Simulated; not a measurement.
# V_N in GaN (P6_3mc), charge +1

One charge state (+1) of a vacancy in GaN (P6_3mc), run in a cell of 72 host atoms with 1 N taken out.

Method: plane-wave PAW DFT, r2SCAN and HSE06; relaxation and single points of a defect supercell at fixed charge in a uniform background.

**1. Starting point**

The cell holds 71 atoms: 36 Ga and 35 N. Its edges and angles: a = 9.549 Å, b = 9.549 Å, c = 10.367 Å, α = 90.0°, β = 90.0°, γ = 120.0°. It derives from GaN (space group P6_3mc). Nearest the centre at fractional (0.556, 0.444, 0.438): Ga26 at 1.95 Å, Ga57 at 1.95 Å, Ga34 at 1.95 Å, Ga33 at 1.95 Å, N28 at 3.18 Å, N59 at 3.18 Å, N35 at 3.18 Å, N32 at 3.18 Å. The cell carries charge +1.

Coordinates:

```xyz
71
Lattice="9.5493 0.0000 0.0000 -4.7746 8.2699 0.0000 0.0000 0.0000 10.3672" Properties=species:S:1:pos:R:3 pbc="T T T"
Ga    1.5915    0.9189    2.5871
Ga    0.0000    1.8377    5.1789
N     1.5915    0.9189    4.5403
N     0.0000    1.8377    1.9485
Ga    1.5915    0.9189    7.7707
Ga    0.0000    1.8377   10.3625
N     1.5915    0.9189    9.7239
N     0.0000    1.8377    7.1321
Ga    0.0000    3.6755    2.5871
Ga   -1.5916    4.5944    5.1789
N     0.0000    3.6755    4.5403
N    -1.5916    4.5944    1.9485
Ga    0.0000    3.6755    7.7707
Ga   -1.5916    4.5944   10.3625
N     0.0000    3.6755    9.7239
N    -1.5916    4.5944    7.1321
Ga   -1.5916    6.4322    2.5871
Ga   -3.1831    7.3510    5.1789
N    -1.5916    6.4322    4.5403
N    -3.1831    7.3510    1.9485
Ga   -1.5916    6.4322    7.7707
Ga   -3.1831    7.3510   10.3625
N    -1.5916    6.4322    9.7239
N    -3.1831    7.3510    7.1321
Ga    4.7747    0.9189    2.5871
Ga    3.1831    1.8377    5.1789
N     4.7747    0.9189    4.5403
N     3.1831    1.8377    1.9485
Ga    4.7747    0.9189    7.7707
Ga    3.1831    1.8377   10.3625
N     4.7747    0.9189    9.7239
N     3.1831    1.8377    7.1321
Ga    3.1832    3.6755    2.5871
Ga    1.5915    4.5944    5.1789
N     1.5915    4.5944    1.9485
Ga    3.1832    3.6755    7.7707
Ga    1.5915    4.5944   10.3625
N     3.1832    3.6755    9.7239
N     1.5915    4.5944    7.1321
Ga    1.5916    6.4322    2.5871
Ga    0.0000    7.3510    5.1789
N     1.5916    6.4322    4.5403
N     0.0000    7.3510    1.9485
Ga    1.5916    6.4322    7.7707
Ga    0.0000    7.3510   10.3625
N     1.5916    6.4322    9.7239
N     0.0000    7.3510    7.1321
Ga    7.9577    0.9189    2.5871
Ga    6.3662    1.8377    5.1789
N     7.9577    0.9189    4.5403
N     6.3662    1.8377    1.9485
Ga    7.9577    0.9189    7.7707
Ga    6.3662    1.8377   10.3625
N     7.9577    0.9189    9.7239
N     6.3662    1.8377    7.1321
Ga    6.3662    3.6755    2.5871
Ga    4.7746    4.5944    5.1789
N     6.3662    3.6755    4.5403
N     4.7746    4.5944    1.9485
Ga    6.3662    3.6755    7.7707
Ga    4.7746    4.5944   10.3625
N     6.3662    3.6755    9.7239
N     4.7746    4.5944    7.1321
Ga    4.7746    6.4322    2.5871
Ga    3.1831    7.3510    5.1789
N     4.7746    6.4322    4.5403
N     3.1831    7.3510    1.9485
Ga    4.7746    6.4322    7.7707
Ga    3.1831    7.3510   10.3625
N     4.7746    6.4322    9.7239
N     3.1831    7.3510    7.1321
```

Screening for the image-charge correction: ε∞ = (5.84, 5.84, 6.02), ε0 = (10.10, 10.10, 11.18), computed on the host (DFPT, PBEsol).

The cell's shortest repeat is 9.5 Å.

**2. Geometry, r2SCAN**

Each atom starts 0.05 Å or so off its site in a random direction: a symmetric start keeps its symmetry, and would miss off-centre moves and Jahn–Teller distortions. Forces are taken at one point at (¼, ¼, ¼). The cell holds 1 electron fewer than the neutral one, with a uniform background that keeps it neutral on the whole.

qp1.relax/input.yaml

```yaml
crystal:
  lattice:
    - [3.18308641, 0.0, 0.0]
    - [-1.5915432, 2.75663369, 0.0]
    - [0.0, 0.0, 5.18358056]
  atoms:
    - { symbol: Ga, position: [0.666667, 0.333333, 0.499108] }
    - { symbol: Ga, position: [0.333333, 0.666667, 0.999108] }
    - { symbol: "N", position: [0.666667, 0.333333, 0.875892] }
    - { symbol: "N", position: [0.333333, 0.666667, 0.375892] }
  supercell: [3, 3, 2]
  defects: [{ vacancy: 34 }]
total_charge: 1
basis:
  ecutwfc: 500
  xc_grid: 2
hamiltonian:
  xc: r2scan
kpoints:
  mp_grid: { grid: [1, 1, 1], shift: [0.25, 0.25, 0.25] }
scf:
  occupations: { method: fixed }
  max_iter: 60
output:
  forces: true
  charged_corrections:
    epsilon: [5.84, 5.84, 6.02]
    static_epsilon: [10.1, 10.1, 11.18]
    defect_position: [0.555556, 0.444444, 0.437946]
relax:
  f_tol: 0.02
  max_steps: 60
  random_displacement: { amplitude: 0.05, seed: 2139 }
checkpoint:
  write: "../qp1.relax.run"
  compress: false
  write_wavefunctions: true
  write_every: 100000
```

Launch:

```sh
$ dft run input.yaml --threads 32 --pin off --max-ram 84787MiB --backend cuda --events-out ev --progress --plain --runs-dir out --max-vram 78GiB
```

Numbers of over 12 decimals in the logs are rounded to 6 here.

Output:

```text
[... repeated set-up lines and file paths are left out, and long positions are rounded to six places ...]
Engine: dft, aarch64-unknown-linux-gnu
Pseudopotentials: kind: paw
Pseudopotential: Ga, paw, valence charge 13, recommended cutoff 500 eV (meta_gga), Ga.paw
Pseudopotential: N, paw, valence charge 5, recommended cutoff 500 eV (meta_gga), N.paw
Functional definition: r2SCAN
  parameter k0 = 0.174
  parameter k1 = 0.065
  parameter a1 = 4.9479
  exchange = r2scan_x(k0 = k0, k1 = k1, a1 = a1)
  correlation = r2scan_c
[...]
Crystal: 71 atoms, lattice volume = 818.710 Å³
Basis set: ecut = 500 eV, 20899 PW (Γ), exchange–correlation on 144×144×160 points (8 copies of the dense FFT grid, shifted against one another)
Bands: 392, of which v1, the nominal top of the filled ones, is band 321 counted from 1 (320 counted from 0)
Symmetry: 1 space group operations
k-points: 1
Non-local potential: Ga, projectors of the file, l = 0: 2, l = 1: 2, l = 2: 3, l = 3: 1
Non-local potential: N, projectors of the file, l = 0: 2, l = 1: 2, l = 2: 1
PAW form: soft (Blöchl's): semilocal exchange-correlation on the pseudo side does not see the compensation charge
PAW frozen core: Ga, regenerated for the run's functional (the file was generated under x = pbe(κ = 0.804, μ = 0.219515), c = pbe(β = 0.066725))
PAW frozen core: N, regenerated for the run's functional (the file was generated under x = pbe(κ = 0.804, μ = 0.219515), c = pbe(β = 0.066725))
PAW one-centre angular grid: Ga, 590 points (default); XC on 160 Gauss nodes
PAW one-centre angular grid: N, 302 points (default); XC on 160 Gauss nodes
Initial density: superposition of atomic densities (neutral atoms scaled as one to the charged cell's electrons: chi_scale 0, normalization atom), corrected by the library's trained network
Initial wavefunctions: pseudopotential atomic-orbital guess
[...]
Functional: x = r2scan, c = r2scan; τ floored in thin density (d = 2e-4 eV/Å³)
SCF iter   1: F=—  HF=-149971.664254 eV  |Δ(HF+E_count)|=         —  Δρ=1.90e-2  dr2=1.81e0  dr2_τ=3.18e0  Hψ=1135
preconditioner: auto → Resta (q_TF=auto, 2.620 Å⁻¹)  ε∞=4.5  [insulator: Δε(μ)=2.995 eV  Ē_g=17.702 eV  n_scr=236 (ndim 8)  ℏωp=32.9 eV  f_vac=0.007  ε∞_Penn≈4.5]
SCF iter   2: F=—  HF=-149972.228862 eV  |Δ(HF+E_count)|=   5.65e-1  Δρ=7.36e-3  dr2=3.93e-1  dr2_τ=9.75e-3  Hψ=752
[...]
SCF iter   7: F=-149972.117695 eV  HF=-149972.117691 eV  |Δ(HF+E_count)|=   3.06e-5  Δρ=2.98e-5  dr2=5.85e-6  dr2_τ=3.78e-7  Hψ=1363
SCF 1 converged in 7 iterations: F = -149972.117695 eV  dr2 = 5.85e-6
  greatest PAW one-centre occupation: 0.995 electrons in one spin orbital (limit 2), on the Ga atom at site 24 (counted from 0), in its partial waves of l = 2
relax step   1: F+E_penalty+E_count = -149972.11769542 eV  Δ(F+E_penalty+E_count) = +0.000e0 eV  max|allowed force component| = 1.698e0 eV/Å  Δτ_max = 0.0000 Å  (7 SCF iters, dr2 threshold 1.00e-5 eV, accepted)
[... the SCF cycles and remarks between the steps are left out from here to the last step ...]
relax step   2: F+E_penalty+E_count = -149973.67624663 eV  Δ(F+E_penalty+E_count) = -1.559e0 eV  max|allowed force component| = 8.007e-1 eV/Å  Δτ_max = 0.0839 Å  (6 SCF iters, dr2 threshold 1.00e-4 eV, accepted)
relax step   3: F+E_penalty+E_count = -149974.16319820 eV  Δ(F+E_penalty+E_count) = -4.870e-1 eV  max|allowed force component| = 8.886e-2 eV/Å  Δτ_max = 0.0433 Å  (6 SCF iters, dr2 threshold 4.01e-5 eV, accepted)
relax step   4: F+E_penalty+E_count = -149974.16403390 eV  Δ(F+E_penalty+E_count) = -8.357e-4 eV  max|allowed force component| = 4.031e-2 eV/Å  Δτ_max = 0.0286 Å  (7 SCF iters, dr2 threshold 4.93e-7 eV, accepted)
relax step   5: F+E_penalty+E_count = -149974.16611057 eV  Δ(F+E_penalty+E_count) = -2.077e-3 eV  max|allowed force component| = 2.567e-2 eV/Å  Δτ_max = 0.0130 Å  (7 SCF iters, accepted)
[...]
SCF iter   1: F=—  HF=-149974.163441 eV  |Δ(HF+E_count)|=         —  Δρ=5.58e-4  dr2=1.13e-3  dr2_τ=3.12e-3  Hψ=890
[...]
SCF iter   6: F=-149974.166395 eV  HF=-149974.166395 eV  |Δ(HF+E_count)|=   4.71e-8  Δρ=2.40e-6  dr2=4.23e-8  dr2_τ=3.88e-9  Hψ=1355
SCF 6 converged in 6 iterations: F = -149974.166395 eV  dr2 = 4.23e-8
relax step   6: F+E_penalty+E_count = -149974.16639531 eV  Δ(F+E_penalty+E_count) = -2.847e-4 eV  max|allowed force component| = 1.452e-2 eV/Å  Δτ_max = 0.0082 Å  (6 SCF iters, accepted)
[...]
NSCF: frozen V_eff on 1 k-points
the band table was solved once a step of the walk had ended and its energy, with any forces and stress, was formed, with the checks that follow a solve (1891 applications of the Hamiltonian). They found nothing against the state; [...]
[...]
iter 1 solved again at ethr=6.67e-12 eV; its pass at ethr=3.10e-3 eV (dr2=4.28e-8 eV) is discarded
SCF iter   1: F=—  HF=-149974.166395 eV  |Δ(HF+E_count)|=         —  Δρ=2.40e-6  dr2=4.23e-8  dr2_τ=3.88e-9  Hψ=1409
[...]
SCF iter   2: F=-149974.166395 eV  HF=-149974.166395 eV  |Δ(HF+E_count)|=   3.26e-9  Δρ=1.25e-6  dr2=1.17e-8  dr2_τ=6.51e-10  Hψ=1056
SCF 7 converged in 2 iterations: F = -149974.166395 eV  dr2 = 1.17e-8
[...]
NSCF: frozen V_eff on 1 k-points
the band table was solved once a step of the walk had ended and its energy, with any forces and stress, was formed, with the checks that follow a solve (1455 applications of the Hamiltonian). They found nothing against the state; [...]
SCF converged after 2 iterations
Free energy (F): -149974.166395 eV
Harris-Foulkes:  -149974.166395 eV  (|F-HF|=9.75e-9)
Internal energy: -149974.166395 eV  (E = F + TS)
E sigma→0 (E₀):  -149974.166395 eV
Fermi energy:    9.297508 eV
--- Per-component energies (eV) ---
  E_band       = -621.436397
  E_kinetic    = 8741.219533
  E_local      = -70506.545713  (includes V_loc(G=0)·N_el)
  E_nonlocal   = 17099.890012
  E_hartree    = 32545.810720
  E_xc         = -4311.131189
  E_vxc        = -5067.729384  (∫ρ·V_xc dr)
  E_paw        = -76808.902496  (= ΣΔE_a)
  E_vpaw       = -16256.475189  (= ΣTr[D̂ρ^β])
  E_aug_tail   = -0.000831  (compensation charges beyond the density's cutoff)
  E_vtau       = 276.584042  (kinetic-family band-sum trace: ∫τ·v_τ [+ j·A + Jᵃ·Aᵃ] dr)
  E_ewald      = -56709.961155
  E_core_change = -24.545275  (= ΣΔE_core)
  E_smearing   = -0.000000  (= −TS)
  E_closure    = -0.000000  (closes the sum)
  E_deformation_potential = 17.943236  (in the stress; not in F)
  Σ components = -149974.166395   (vs F -149974.166395, Δ=0.00e0)
--- Forces (eV/Å), atoms counted from 1 ---
  atom   1  Ga    -0.00338274     0.00240681    -0.00431543
  atom   2  Ga    -0.00031182     0.00721747     0.00096326
  [... 4 atoms left out ...]
  [... 65 more lines of this table ...]
  max |Σ_I F_I| component: 2.78e-3 eV/Å
--- Charged-cell corrections in eV (Makov–Payne, q = +1.000 e, ε = [10.100, 10.100, 11.180]) ---
  F (periodic)     = -149974.166395  (uncorrected; the corrections below are reported, never added to it)
  E_corr1          = +0.209944  (monopole, q²α_M/2ε̄L, of the cell on which ε is isotropic)
  F Makov-Payne    = -149973.956451  (F + E_corr1; no measured alignment; for a localised charge, not one spread in a band: unchecked)
  no potential alignment in this run, which stands beside a crystal: run the host's input off dft write-host-input, and read the two finished runs by dft place-levels (neither reads a slab, a wire or a sheet, whose cell leaves a vacuum)
--- Band table (eV) ---
  k-point 0: bands = ["-7.1819", "-6.9879", "-6.9738", "-6.9019", "-6.7584", "-6.7350", "-6.6248", "-6.6113", "-6.5669", "-6.5177", [... rest cut ...]
--- Relaxed structure (6 steps of the walk, 6 accepted, 0 SCFs on fresh bases) ---
  F+E_penalty+E_count = -149974.16639531 eV   max|allowed force component| = 1.452e-2 eV/Å
  atoms:
    - { symbol: Ga, position: [0.221474, 0.110697, 0.249103] }
    - { symbol: Ga, position: [0.110664, 0.221897, 0.499786] }
    [... 4 atoms left out ...]
  [... 65 more lines of this table ...]
```

Wall time 5.8 s (1 × NVIDIA GB200 with 32 threads of Arm Neoverse V2, shared host); peak memory 1.8 GiB.

Relaxation path:

| step | energy less that of the first step (eV) | largest force component (eV/Å) |
| --- | --- | --- |
| 1 | 0.0000 | 1.6977 |
| 2 | -1.5586 | 0.8007 |
| 3 | -2.0455 | 0.0889 |
| 4 | -2.0463 | 0.0403 |
| 5 | -2.0484 | 0.0257 |
| 6 | -2.0487 | 0.0145 |

The atoms that moved most (Å, from the sites as typed, ahead of the random displacement, the mean shift of all atoms taken out):

| atom | dx | dy | dz | length |
| --- | --- | --- | --- | --- |
| Ga33 | -0.002 | 0.001 | -0.028 | 0.028 |
| N59 | -0.004 | -0.003 | 0.025 | 0.025 |
| N28 | 0.000 | 0.005 | 0.024 | 0.024 |
| Ga57 | 0.018 | 0.012 | 0.008 | 0.023 |
| Ga26 | -0.001 | -0.021 | 0.008 | 0.023 |
| N39 | 0.011 | -0.006 | -0.014 | 0.019 |
| N32 | 0.000 | 0.012 | -0.012 | 0.017 |
| N35 | 0.004 | -0.002 | 0.016 | 0.017 |

The largest force component ends at 0.0145 eV/Å, within the tolerance of 0.02 eV/Å. The energy fell by 2.05 eV, counted from the randomly displaced start.

Neighbours of the ideal centre at the end:

| atom | distance (Å) |
| --- | --- |
| Ga34 | 1.946 |
| Ga26 | 1.965 |
| Ga57 | 1.970 |
| Ga33 | 1.984 |
| N39 | 3.156 |
| N32 | 3.156 |
| N28 | 3.156 |
| N59 | 3.158 |
| N63 | 3.160 |
| N35 | 3.164 |
| N27 | 3.169 |
| N11 | 3.169 |
| N3 | 3.171 |
| N58 | 3.171 |
| N42 | 3.173 |
| N66 | 3.177 |

**3. Levels and charges at this geometry**

Defect states can disperse in a cell of this size, so the energy is taken again at a 2×2×2 shifted mesh, on the relaxed structure. This run also reports how far each state near the gap is spread.

The sampling is now a 2×2×2 shifted mesh.

qp1.semi/input.yaml

```yaml
crystal:
  checkpoint: "../qp1.relax.run"
  host: checkpoint
total_charge: 1
basis:
  ecutwfc: 500
  xc_grid: 2
hamiltonian:
  xc: r2scan
kpoints:
  mp_grid: { grid: [2, 2, 2], shift: [0.5, 0.5, 0.5] }
scf:
  occupations: { method: fixed }
  max_iter: 60
output:
  forces: true
  charged_corrections:
    epsilon: [5.84, 5.84, 6.02]
    static_epsilon: [10.1, 10.1, 11.18]
    defect_position: [0.555556, 0.444444, 0.437946]
  eigenvalues: true
  eigenstates: { localisation: true }
checkpoint:
  read: "../qp1.relax.run"
  write: "../qp1.semi.run"
  compress: false
  write_wavefunctions: false
  write_every: 100000
```

Output:

```text
[...]
crystal.checkpoint: the structure is that of <dir>, a `relax` run, at its step 6: its result, under r2scan at a charge of 1 e; 71 atoms read, 0 with a starting moment; crystal.structure_sha256 for this input is
[...]
device memory: the entry about to start is reckoned to put 14.6 GiB on a device that reports 168.9 GiB free (of which the cap on the GPU budget leaves the run 78.0 GiB)
GPU FFT provider: cuFFT
GPU libraries: cuBLAS 13.8.1, cuFFT 12.4.0, cuSOLVER 12.3.2
GPU matrix products: emulated (plane waves: as basis.precision tells), large ones in fixed point in workspaces of 1.00 GiB
Crystal: 71 atoms, lattice volume = 818.710 Å³
Basis set: ecut = 500 eV, 20899 PW (Γ), exchange–correlation on 144×144×160 points (8 copies of the dense FFT grid, shifted against one another)
Bands: 392, of which v1, the nominal top of the filled ones, is band 321 counted from 1 (320 counted from 0)
Symmetry: 1 space group operations
[...]
k-points: 4 of 8 (time reversal used)
[...]
Stability of the state it starts from, as read at its close in the unpolarized treatment: not read negative (Ritz values of 1 − χ₀K, real part plus size of imaginary part, from 1.1 to 1.6, by its mixing steps under no symmetry)
[...]
GPU buffer pool allocated for 414720 grid points (all kernels)
GPU transforms: local potential: pruned to the plane-wave sphere, on 72×72×75; band sums: pruned to the plane-wave sphere, on 72×72×80
[...]
SCF iter   8: F=-149972.866174 eV  HF=-149972.866174 eV  |Δ(HF+E_count)|=   6.58e-8  Δρ=1.58e-6  dr2=2.16e-8  dr2_τ=2.10e-9  Hψ=7072
SCF 1 converged in 8 iterations: F = -149972.866174 eV  dr2 = 2.16e-8
[...]
SCF converged after 8 iterations
Free energy (F): -149972.866174 eV
[...]
Internal energy: -149972.866174 eV  (E = F + TS)
E sigma→0 (E₀):  -149972.866174 eV
Fermi energy:    9.300640 eV
[...]
--- Forces (eV/Å), atoms counted from 1 ---
  atom   1  Ga    -0.00794553     0.00974319    -0.06031948
  atom   2  Ga    -0.04215027     0.03207075     0.02710431
  [... 4 atoms left out ...]
  [... 65 more lines of this table ...]
  max |Σ_I F_I| component: 2.90e-3 eV/Å
[...]
F Makov-Payne    = n/a  (the rows are of the electrons' constant alone; dft place-levels tells what screens the charge)
[...]
--- Band table (eV) ---
[...]
```

The job ended after 3.1 s (1 × NVIDIA GB200 with 32 threads; peak memory 1.8 GiB; 24 s of CPU time).

Under r2SCAN at a 2×2×2 shifted mesh the largest force component on this structure is 0.07 eV/Å.

From eigenstates.tsv, first k-point; energies on the run's zero. The participation number counts the atoms that a state is spread over, of 71; bands count from 0.

| spin | band | energy (eV) | occupation | participation | largest share on | share |
| --- | --- | --- | --- | --- | --- | --- |
| both | 315 | 8.719 | 2.00 | 41.1 | N38 | 0.05 |
| both | 316 | 8.742 | 2.00 | 42.0 | N62 | 0.05 |
| both | 317 | 8.808 | 2.00 | 39.9 | N43 | 0.04 |
| both | 318 | 8.988 | 2.00 | 42.6 | N54 | 0.04 |
| both | 319 | 9.044 | 2.00 | 41.2 | N23 | 0.04 |
| both | 320 | 9.300 | 2.00 | 18.2 | Ga34 | 0.11 |
| both | 321 | 12.283 | 0.00 | 11.3 | Ga57 | 0.20 |
| both | 322 | 12.595 | 0.00 | 10.5 | Ga33 | 0.26 |
| both | 323 | 12.653 | 0.00 | 10.2 | Ga34 | 0.25 |
| both | 324 | 13.560 | 0.00 | 64.0 | Ga57 | 0.04 |
| both | 325 | 14.203 | 0.00 | 60.6 | N47 | 0.03 |

Under r2SCAN at the first k-point of a 2×2×2 shifted mesh, the highest filled state is spread over 18 of 71 atoms, and the lowest empty one, 2.98 eV above it, is spread over 11 of 71 atoms.

[end of part 1 of 2]

[Logs are printed without paths, hosts, clocks, repeated set-up lines and the standing remarks that a program may print on its own settings, such as how far it seeks lower states.]

[Hosts, paths, dates, database ids (printed as entryN), source tags and the programs' standing remarks are cut or masked in the printed files.]

[A defect's name tells the site on which it was built; relaxed atoms can leave that site.]

[For some hosts the program warned that the k-mesh of the response run may be too coarse for force constants and the static dielectric constant; such warnings are not shown here.]
